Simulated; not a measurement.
**Moving the knobs of a GW run on Cs2AgBiBr6 (Fm-3m)**

Aim: change settings of a G0W0 run on Cs2AgBiBr6 (Fm-3m) and see what moves.

Calculated with an electronic-structure code; G0W0 on PBE, plane waves, PAW; PAW set soft_1.

In doubt: one-shot GW on d or f shells is unsure, so the values of those runs are not to be relied on.

## Step 1: Set-up

It takes space group Fm-3m (No. 225, cubic). Conventional cell: a = 11.488 Å, b = 11.488 Å, c = 11.488 Å, α = 90.00°, β = 90.00°, γ = 90.00°. Cs has 12 Br at 4.06 Å nearest. Nearest to Ag lie 6 Br at 2.86 Å. Nearest to Bi lie 6 Br at 2.88 Å. Nearest to Br lie 1 Ag at 2.86 Å and 1 Bi at 2.88 Å and 4 Cs at 4.06 Å. Farther neighbours and most contacts between anions are not listed.

As a file:

```cif
data_structure
_symmetry_space_group_name_H-M 'Fm-3m'
_symmetry_Int_Tables_number 225
_cell_length_a 11.4883
_cell_length_b 11.4883
_cell_length_c 11.4883
_cell_angle_alpha 90.000
_cell_angle_beta 90.000
_cell_angle_gamma 90.000
_cell_volume 1516.24
loop_
_atom_site_label
_atom_site_type_symbol
_atom_site_symmetry_multiplicity
_atom_site_Wyckoff_symbol
_atom_site_fract_x
_atom_site_fract_y
_atom_site_fract_z
_atom_site_occupancy
Cs1 Cs 8 c 0.25000 0.25000 0.75000 1
Ag1 Ag 4 b 0.50000 0.00000 0.00000 1
Bi1 Bi 4 a 0.00000 0.00000 0.00000 1
Br1 Br 24 e 0.25081 0.00000 0.00000 1
```

The cell and positions are those that the Materials Project relaxed with its own functionals (PBE, PBE+U or r2SCAN), kept fixed. Spin-orbit coupling is left out unless a step names it.

## Step 2: The base run: 2×2×2 mesh, 860 empty bands, screening to 100 eV, PAW set soft_1 files

G0W0 replaces the xc potential by the self-energy, built once from these orbitals. Only a window of levels is corrected, while the sums run over the empty bands that the input names. This step takes PAW set soft_1 files.

input.yaml reads:

```yaml
crystal:
  lattice:
    - [0.0, 5.744148, 5.744148]
    - [5.744148, 0.0, 5.744148]
    - [5.744148, 5.744148, 0.0]
  atoms:
    - { symbol: Cs, position: [0.75, 0.75, 0.75] }
    - { symbol: Cs, position: [0.25, 0.25, 0.25] }
    - { symbol: Ag, position: [0.5, 0.5, 0.5] }
    - { symbol: Bi, position: [0.0, 0.0, 0.0] }
    - { symbol: Br, position: [0.749194, 0.250806, 0.250806] }
    - { symbol: Br, position: [0.250806, 0.250806, 0.749194] }
    - { symbol: Br, position: [0.250806, 0.749194, 0.749194] }
    - { symbol: Br, position: [0.250806, 0.749194, 0.250806] }
    - { symbol: Br, position: [0.749194, 0.250806, 0.749194] }
    - { symbol: Br, position: [0.749194, 0.749194, 0.250806] }
kpoints:
  mp_grid: { grid: [2, 2, 2] }
hamiltonian:
  xc: pbe
  pseudopotentials: { kind: paw, paw: { folder: soft_1 } }
scf:
  occupations: { method: fixed }
gw:
  n_empty_bands: 860
  ecut_chi: 100
  qp_bands: [v3, c3]
  qp_kpoints: band_edges
  screening: { model: contour_deformation }
```

Run with:

```console
$ dft run input.yaml --threads 4 --pin off --max-ram 138240MiB --backend cuda --events-out ev --progress --plain --runs-dir out --devices 1 --max-vram 26GiB
```

Numbers of over 12 decimals in the logs are rounded to 6 here.

Output:

```text
GPUs: using 1 of 1 available (devices: 1).
Engine: dft, x86_64-unknown-linux-gnu
Pseudopotentials: kind: paw
Pseudopotential: Cs, paw, valence charge 9, recommended cutoff 420 eV (normal), soft_1/Cs.paw
Pseudopotential: Ag, paw, valence charge 19, recommended cutoff 420 eV (normal), soft_1/Ag.paw
Pseudopotential: Bi, paw, valence charge 15, recommended cutoff 420 eV (normal), soft_1/Bi.paw
Pseudopotential: Br, paw, valence charge 7, recommended cutoff 420 eV (normal), soft_1/Br.paw
Functional definition: PBE
  parameter kappa = 0.804
  parameter beta = 0.066725
  exchange = pbe_x(kappa = kappa, mu = beta*pi^2/3)
  correlation = pbe_c(beta = beta)
device memory: the entry about to start is reckoned to put 4.5 GiB on a device that reports 52.1 GiB free (of which the cap on the GPU budget leaves the run 26.0 GiB)
GPU FFT provider: cuFFT
GPU libraries: cuBLAS 13.8.2, cuFFT 12.4.0, cuSOLVER 12.3.4
Crystal: 10 atoms, lattice volume = 379.059 Å³
Basis set: ecut = 420 eV, 7391 PW (Γ)
Bands: 57, of which v1, the nominal top of the filled ones, is band 47 counted from 1 (46 counted from 0)
Symmetry: 48 space group operations
Space group: Fm-3m (ITA 225), of the structure as read, at distance tolerance 7.2e-5 Å
k-points: 3 of 8
Non-local potential: Cs, projectors of the file, l = 0: 3, l = 1: 2, l = 2: 2, l = 3: 2
Non-local potential: Ag, projectors of the file, l = 0: 3, l = 1: 2, l = 2: 2, l = 3: 1
Non-local potential: Bi, projectors of the file, l = 0: 2, l = 1: 2, l = 2: 2, l = 3: 1
Non-local potential: Br, projectors of the file, l = 0: 2, l = 1: 2, l = 2: 2
PAW form: soft (Blöchl's): semilocal exchange-correlation on the pseudo side does not see the compensation charge
PAW one-centre angular grid: Cs, 194 points (default); XC on 64 Gauss nodes
PAW one-centre angular grid: Ag, 590 points (default); XC on 64 Gauss nodes
PAW one-centre angular grid: Bi, 590 points (default); XC on 64 Gauss nodes
PAW one-centre angular grid: Br, 110 points (default); XC on 64 Gauss nodes
Initial density: superposition of atomic densities (chi_scale 0.1, normalization cell, long waves kept (reshape's long-wave potential 0.00 eV rms))
Initial wavefunctions: pseudopotential atomic-orbital guess
GPU buffer pool allocated for 216000 grid points (all kernels)
GPU transforms: local potential and band sums: pruned to the plane-wave sphere, on 54×60×60
Functional: x = pbe(κ = 0.804, μ = 0.219515), c = pbe(β = 0.066725)
SCF iter   1: F=—  HF=-48044.532297 eV  |F-HF|=—  |Δ(HF+E_count)|=         —  Δρ=2.81e-2  dr2=6.00e0  ethr=3.10e-3  ⟨swp⟩=5.0  Hψ=571  notcnv=0  defer=17
preconditioner: auto → Resta (q_TF=auto, 2.163 Å⁻¹)  ε∞=3.7  [insulator: Δε(μ)=1.520 eV  Ē_g=9.863 eV  n_scr=58 (ndim 8)  ℏωp=16.2 eV  f_vac=0.014  ε∞_Penn≈3.7]
[...]
NSCF: frozen V_eff on 1 k-points
device memory: the entry about to start is reckoned to put 1.4 GiB on a device that reports 52.2 GiB free (of which the cap on the GPU budget leaves the run 26.0 GiB)
NSCF: frozen V_eff on 1 k-points
SCF converged after 9 iterations
Free energy (F): -48042.114648 eV
Harris-Foulkes:  -48042.114648 eV  (|F-HF|=5.94e-9)
Internal energy: -48042.114648 eV  (E = F + TS)
E sigma→0 (E₀):  -48042.114648 eV
Fermi energy:    3.590328 eV
--- Per-component energies (eV) ---
  E_band       = -852.361267
  E_kinetic    = 1795.321902
  E_local      = -8058.077911  (includes V_loc(G=0)·N_el)
  E_nonlocal   = 797.273124
  E_hartree    = 3355.691507
  E_xc         = -1850.907399
  E_vxc        = -1259.749714  (∫ρ·V_xc dr)
  E_paw        = -38620.703669  (= ΣΔE_a)
  E_vpaw       = -838.499854  (= ΣTr[D̂ρ^β])
  E_aug_tail   = 0.000597  (compensation charges beyond the density's cutoff)
  E_ewald      = -5460.712800
  E_smearing   = -0.000000  (= −TS)
  E_closure    = 0.000000  (closes the sum)
  Σ components = -48042.114648   (vs F -48042.114648, Δ=0.00e0)
--- Band table (eV) ---
  k-point 0: bands = [... 43 lower, 2.6154, 2.6154, 3.0315, 3.0315, 5.9258, 5.9258, 5.9258, 7.2895, ... 6 higher]
  k-point 1: bands = [... 43 lower, 2.3447, 2.3487, 2.5426, 2.5426, 4.9033, 7.1273, 7.1273, 8.6309, ... 6 higher]
  k-point 2: bands = [... 43 lower, 2.2819, 2.6014, 3.0268, 3.5903, 6.3527, 6.3527, 6.6682, 7.8291, ... 6 higher]
--- G₀W₀: contour deformation, 7 samples at zero and on the imaginary axis and 1 off it, 8 q-points, 860 empty bands' worth ---
  eigenvalues of the whole cell's RPA ε∞ on this k-mesh (on a slab, of 1 + 4πα/V) = 5.5225, 5.5225, 5.5225; static W/v taken at q = 0 is 0.181076
  bands read: the sum over 907 bands ends inside a degenerate multiplet in 1 slot, whose members it reads at an even weight; the widest, k=0: bands 906 to 908 (counted from 1) at 2/3 each
  gw.qp_kpoints: band_edges: 3 of 3 stored k-points solved, in 1 pass; an edge of the gap read off the rows below is read off those points alone
    ik  band        ε_KS         Σx   Σc(E_QP)       V_xc       Z   E_QP_lin       E_QP  E_QP is
     0    45      2.6154   -19.7616     2.8393   -15.9032  0.7354     1.5630     1.5963  root
     0    46      3.0315   -26.1968     3.2701   -22.2084  0.7332     2.2989     2.3133  root
     0    47      3.0315   -26.1968     3.2701   -22.2084  0.7332     2.2989     2.3133  root
     0    48      5.9258    -9.4843    -3.3911   -13.2598  0.7699     6.3134     6.3102  root
     0    49      5.9258    -9.4843    -3.3911   -13.2598  0.7699     6.3134     6.3102  root
     0    50      5.9258    -9.4843    -3.3911   -13.2598  0.7699     6.3134     6.3102  root
     1    45      2.3487   -18.6836     1.9395   -16.0072  0.7433     1.5963     1.6118  root
     1    46      2.5426   -22.4643     3.1445   -18.4236  0.7286     1.6218     1.6464  root
[...]
2    47      3.5903   -24.2256     2.4695   -21.1345  0.7469     2.9597     2.9687  root
     2    48      6.3527   -10.3402    -3.4719   -14.2409  0.7599     6.7861     6.7814  root
     2    49      6.3527   -10.3402    -3.4719   -14.2409  0.7599     6.7861     6.7814  root
     2    50      6.6682   -10.8326    -3.5625   -14.8577  0.7514     7.1374     7.1308  root
```

Run time: 24 s. Hardware: 1 × NVIDIA H100 80GB HBM3 (shared by 3 runs) with 4 threads of AMD EPYC 7R13 (Zen 3), shared host; peak memory 2 GiB.

In the SCF lines HF is the Harris–Foulkes energy and dr2 the Hartree energy of the density residual, in eV; the loop may stop once dr2 is under the threshold and the program's other checks hold. Hψ counts applications of the Hamiltonian.

Numbers from this step:

```
bands summed                                 : 907
RPA ε∞ on this mesh (eigenvalues)            : 5.523, 5.523, 5.523
plane waves in the screening matrix          : 869
q-points in the mesh                         : 8
G0W0 gap on the mesh                         : 2.297 eV
k of the valence top                         : 0, -0.5, -0.5
k of the conduction bottom                   : 0, 0, -0.5
starting gap on the mesh                     : 1.313 eV
Z at the valence top                         : 0.7469
Z at the conduction bottom                   : 0.7756
least direct G0W0 gap on the computed points : 3.619 eV
```

The gap on the mesh goes from 1.31 eV to 2.30 eV, a correction of +0.98 eV. Between the two edge states, bare exchange in place of the xc potential would open the gap by 6.87 eV, and correlation takes back 5.89 eV.

## Step 3: Variant: potentials

Other atomic data (norm-conserving) test the pseudisation: the cutoff goes from 420 to 960 eV, with the same valence electrons.

This step: G0W0 on PBE, plane waves, norm-conserving pseudopotentials.

Changes to input.yaml since step 2:

```diff
@@ -20,3 +20,3 @@
   xc: pbe
-  pseudopotentials: { kind: paw, paw: { folder: soft_1 } }
+  pseudopotentials: { kind: nc }
 scf:
```

Output:

```text
GPUs: using 1 of 1 available (devices: 1).
[...]
GPU FFT provider: cuFFT
GPU libraries: cuBLAS 13.8.2, cuFFT 12.4.0, cuSOLVER 12.3.4
Crystal: 10 atoms, lattice volume = 379.059 Å³
Basis set: ecut = 960 eV, 25605 PW (Γ)
Bands: 57, of which v1, the nominal top of the filled ones, is band 47 counted from 1 (46 counted from 0)
[... 1 set-up line as in the run before ...]
[...]
k-points: 3 of 8
[...]
GPU buffer pool allocated for 729000 grid points (all kernels)
[...]
SCF iter   1: F=—  HF=-10923.723918 eV  |F-HF|=—  |Δ(HF+E_count)|=         —  Δρ=2.80e-2  dr2=6.13e0  ethr=3.10e-3  ⟨swp⟩=5.7  Hψ=604  notcnv=0  defer=19
[...]
SCF iter   9: F=-10921.153948 eV  HF=-10921.153948 eV  |F-HF|=1.03e-8  |Δ(HF+E_count)|=   3.57e-7  Δρ=1.28e-6  dr2=6.16e-9  ethr=1.06e-10  ⟨swp⟩=18.3  Hψ=987  notcnv=0
SCF 1 converged in 9 iterations: F = -10921.153948 eV  dr2 = 6.16e-9
[...]
0    45      2.6378   -19.7080     2.8241   -15.9003  0.7351     1.6233     1.6542  root
     0    46      3.0476   -26.1574     3.2547   -22.2007  0.7330     2.3320     2.3457  root
     0    47      3.0476   -26.1574     3.2547   -22.2007  0.7330     2.3320     2.3457  root
     0    48      5.9369    -9.4585    -3.3851   -13.2524  0.7698     6.3494     6.3458  root
     0    49      5.9369    -9.4585    -3.3851   -13.2524  0.7698     6.3494     6.3458  root
     0    50      5.9369    -9.4585    -3.3851   -13.2524  0.7698     6.3494     6.3458  root
     1    45      2.3669   -19.3639     2.8939   -15.4593  0.7313     1.3210     1.3562  root
     1    46      2.5621   -22.3874     3.1275   -18.3880  0.7284     1.6666     1.6903  root
[...]
2    47      3.6048   -24.1918     2.4581   -21.1355  0.7467     2.9982     3.0066  root
     2    48      6.3621   -10.3169    -3.4656   -14.2390  0.7598     6.8239     6.8185  root
     2    49      6.3621   -10.3169    -3.4656   -14.2390  0.7598     6.8239     6.8185  root
     2    50      6.6761   -10.8107    -3.5560   -14.8590  0.7513     7.1759     7.1683  root
[key lines of the parts left out:]
SCF converged after 9 iterations
Free energy (F): -10921.153948 eV
Fermi energy:    3.604778 eV
```

It took 22 s on 1 × NVIDIA H100 80GB HBM3 (shared by 3 runs) with 4 threads; peak memory 3.3 GiB; 30 s of CPU time.

The G0W0 gap on the mesh is 2.292 eV.

Against the base:

```
setting            base          variant
  files  PAW set soft_1  norm-conserving
```

```csv
quantity,variant,base
starting gap on the mesh,1.312,1.313
G0W0 gap on the mesh,2.292,2.297
least direct G0W0 gap on the computed points,3.608,3.619
Z at the valence top,0.747,0.747
Z at the conduction bottom,0.776,0.776
```

## Step 4: Variant: potentials

This step: G0W0 on PBE, plane waves, PAW.

Changes to input.yaml since step 3:

```diff
@@ -20,3 +20,3 @@
   xc: pbe
-  pseudopotentials: { kind: nc }
+  pseudopotentials: { kind: paw, source: dft }
 scf:
```

Output:

```text
GPUs: using 1 of 1 available (devices: 1).
[...]
GPU FFT provider: cuFFT
GPU libraries: cuBLAS 13.8.2, cuFFT 12.4.0, cuSOLVER 12.3.4
Crystal: 10 atoms, lattice volume = 379.059 Å³
Basis set: ecut = 680 eV, 15353 PW (Γ)
Bands: 98, of which v1, the nominal top of the filled ones, is band 81 counted from 1 (80 counted from 0)
[... 1 set-up line as in the run before ...]
[...]
k-points: 3 of 8
[...]
GPU buffer pool allocated for 373248 grid points (all kernels)
[...]
SCF iter   1: F=—  HF=-71911.276737 eV  |F-HF|=—  |Δ(HF+E_count)|=         —  Δρ=5.30e-2  dr2=1.70e1  ethr=3.10e-3  ⟨swp⟩=9.0  Hψ=1159  notcnv=0  defer=43
[...]
SCF iter  10: F=-71904.156503 eV  HF=-71904.156503 eV  |F-HF|=1.32e-9  |Δ(HF+E_count)|=   5.32e-7  Δρ=3.56e-6  dr2=5.59e-8  ethr=6.17e-11  ⟨swp⟩=33.0  Hψ=3125  notcnv=0
SCF 1 converged in 10 iterations: F = -71904.156503 eV  dr2 = 5.59e-8
[...]
0    79      3.9259   -19.7640     2.8287   -15.9045  0.7362     2.8609     2.8951  root
     0    80      4.3389   -26.1773     3.2505   -22.1896  0.7337     3.5865     3.6017  root
     0    81      4.3389   -26.1773     3.2505   -22.1896  0.7337     3.5865     3.6017  root
     0    82      7.2381    -9.4718    -3.4074   -13.2522  0.7705     7.6140     7.6110  root
     0    83      7.2381    -9.4718    -3.4074   -13.2522  0.7705     7.6140     7.6110  root
     0    84      7.2381    -9.4718    -3.4074   -13.2522  0.7705     7.6140     7.6110  root
     1    79      3.6589   -18.6834     1.9353   -16.0062  0.7440     2.9012     2.9168  root
     1    80      3.8521   -22.4476     3.1277   -18.4071  0.7293     2.9135     2.9393  root
[...]
2    81      4.8991   -24.2043     2.4538   -21.1155  0.7475     4.2547     4.2641  root
     2    82      7.6650   -10.3288    -3.4896   -14.2339  0.7606     8.0851     8.0806  root
     2    83      7.6650   -10.3288    -3.4896   -14.2339  0.7606     8.0851     8.0806  root
     2    84      7.9805   -10.8217    -3.5806   -14.8509  0.7521     8.4351     8.4290  root
[key lines of the parts left out:]
SCF converged after 10 iterations
Free energy (F): -71904.156503 eV
Fermi energy:    4.899054 eV
```

The job ended after 19 s (1 × NVIDIA H100 80GB HBM3 (shared by 3 runs) with 4 threads; peak memory 2.8 GiB; 23 s of CPU time).

The G0W0 gap on the mesh is 2.303 eV.

Against the base:

```
setting            base   variant
  files  PAW set soft_1  hard PAW
```

```csv
quantity,variant,base
starting gap on the mesh,1.317,1.313
G0W0 gap on the mesh,2.303,2.297
least direct G0W0 gap on the computed points,3.628,3.619
Z at the valence top,0.747,0.747
Z at the conduction bottom,0.776,0.776
```

## Step 5: Variant: frequency model

A plasmon pole stands in for the full frequency dependence of the screening; this run shows what that costs in accuracy.

This step: G0W0 on PBE, plane waves, PAW; PAW set soft_1.

Changes to input.yaml since step 4:

```diff
@@ -20,3 +20,3 @@
   xc: pbe
-  pseudopotentials: { kind: paw, source: dft }
+  pseudopotentials: { kind: paw, paw: { folder: soft_1 } }
 scf:
@@ -28,2 +28,2 @@
   qp_kpoints: band_edges
-  screening: { model: contour_deformation }
+  screening: { model: godby_needs }
```

Output:

```text
GPUs: using 1 of 1 available (devices: 1).
[...]
GPU FFT provider: cuFFT
GPU libraries: cuBLAS 13.8.2, cuFFT 12.4.0, cuSOLVER 12.3.4
Crystal: 10 atoms, lattice volume = 379.059 Å³
Basis set: ecut = 420 eV, 7391 PW (Γ)
Bands: 57, of which v1, the nominal top of the filled ones, is band 47 counted from 1 (46 counted from 0)
[... 1 set-up line as in the run before ...]
[...]
k-points: 3 of 8
[...]
GPU buffer pool allocated for 216000 grid points (all kernels)
[...]
SCF iter   1: F=—  HF=-48044.532297 eV  |F-HF|=—  |Δ(HF+E_count)|=         —  Δρ=2.81e-2  dr2=6.00e0  ethr=3.10e-3  ⟨swp⟩=5.0  Hψ=571  notcnv=0  defer=17
[...]
SCF iter   9: F=-48042.114648 eV  HF=-48042.114648 eV  |F-HF|=5.94e-9  |Δ(HF+E_count)|=   5.80e-7  Δρ=2.13e-6  dr2=2.33e-8  ethr=1.06e-10  ⟨swp⟩=17.3  Hψ=892  notcnv=0
SCF 1 converged in 9 iterations: F = -48042.114648 eV  dr2 = 2.33e-8
[...]
0    45      2.6154   -19.7616     2.8335   -15.9032  0.7724     1.5773     1.5905  root
     0    46      3.0315   -26.1968     3.3263   -22.2084  0.7647     2.3668     2.3695  root
     0    47      3.0315   -26.1968     3.3263   -22.2084  0.7647     2.3668     2.3695  root
     0    48      5.9258    -9.4843    -3.3374   -13.2598  0.7974     6.3651     6.3639  root
     0    49      5.9258    -9.4843    -3.3374   -13.2598  0.7974     6.3651     6.3639  root
     0    50      5.9258    -9.4843    -3.3374   -13.2598  0.7974     6.3651     6.3639  root
     1    45      2.3487   -18.6836     1.9804   -16.0072  0.7762     1.6484     1.6526  root
     1    46      2.5426   -22.4643     3.1487   -18.4236  0.7676     1.6435     1.6506  root
[...]
2    47      3.5903   -24.2256     2.5484   -21.1345  0.7743     3.0449     3.0476  root
     2    48      6.3527   -10.3402    -3.4024   -14.2409  0.7971     6.8571     6.8509  root
     2    49      6.3527   -10.3402    -3.4024   -14.2409  0.7971     6.8571     6.8509  root
     2    50      6.6682   -10.8326    -3.4764   -14.8577  0.7835     7.2174     7.2169  root
[key lines of the parts left out:]
SCF converged after 9 iterations
Free energy (F): -48042.114648 eV
Fermi energy:    3.590328 eV
```

It took 17 s on 1 × NVIDIA H100 80GB HBM3 (shared by 3 runs) with 4 threads; peak memory 2.4 GiB.

The G0W0 gap on the mesh is 2.274 eV.

Against the base:

```csv
setting,base,variant
frequency model,contour deformation,plasmon pole
```

```
                                    quantity  variant   base
                    starting gap on the mesh    1.313  1.313
                        G0W0 gap on the mesh    2.274  2.297
least direct G0W0 gap on the computed points    3.669  3.619
                        Z at the valence top    0.774  0.747
                  Z at the conduction bottom    0.801  0.776
```

## Step 6: Results

```json
{
 "base": "2.30 eV, 24 s",
 "potentials": "2.30 eV, 19 s",
 "frequency model": "2.27 eV, 17 s"
}
```

Potentials: the gap moves by −0.01 eV (the plane-wave cutoff goes from 420 to 960 eV). Potentials: the gap moves by +0.01 eV (the plane-wave cutoff goes from 420 to 680 eV). Frequency model: the gap moves by −0.02 eV. All runs here use a coarse mesh and modest cutoffs; they test settings and are not final values. The 2×2×2 mesh is coarse for this cell (its supercell is 16 Å along the shortest edge). The RPA ε∞ on it, from the PBE start, is 5.52; such meshes misread the long-range screening, most where the gap is narrow. Where an edge is built on 6p states of lead, bismuth or thallium, scalar-relativistic gaps usually stand too wide, by a few tenths to over one eV. A d shell, filled or nearly so, lies near the gap. One-shot GW converges very slowly in bands there, not always from below, and on a semilocal start the gap tends to come out low; starts rich in exact exchange can overshoot instead. The many-body steps are scalar-relativistic: spin-orbit coupling is not in them.

[Paths, hosts, dates, memory and timing lines, banners, echoed tables and standing remarks are left out of the program output.]

[Logs are printed without paths, hosts, clocks, repeated set-up lines and the standing remarks that a program may print on its own settings, such as how far it seeks lower states.]

[Runs of the session that timed out or met a known fault of the program may be left out.]

[Cells called generated may have been cut or substituted from an entry of the Crystallography Open Database or the Materials Project.]

[Hosts, paths, dates, database ids (printed as entryN), source tags and the programs' standing remarks are cut or masked in the printed files.]
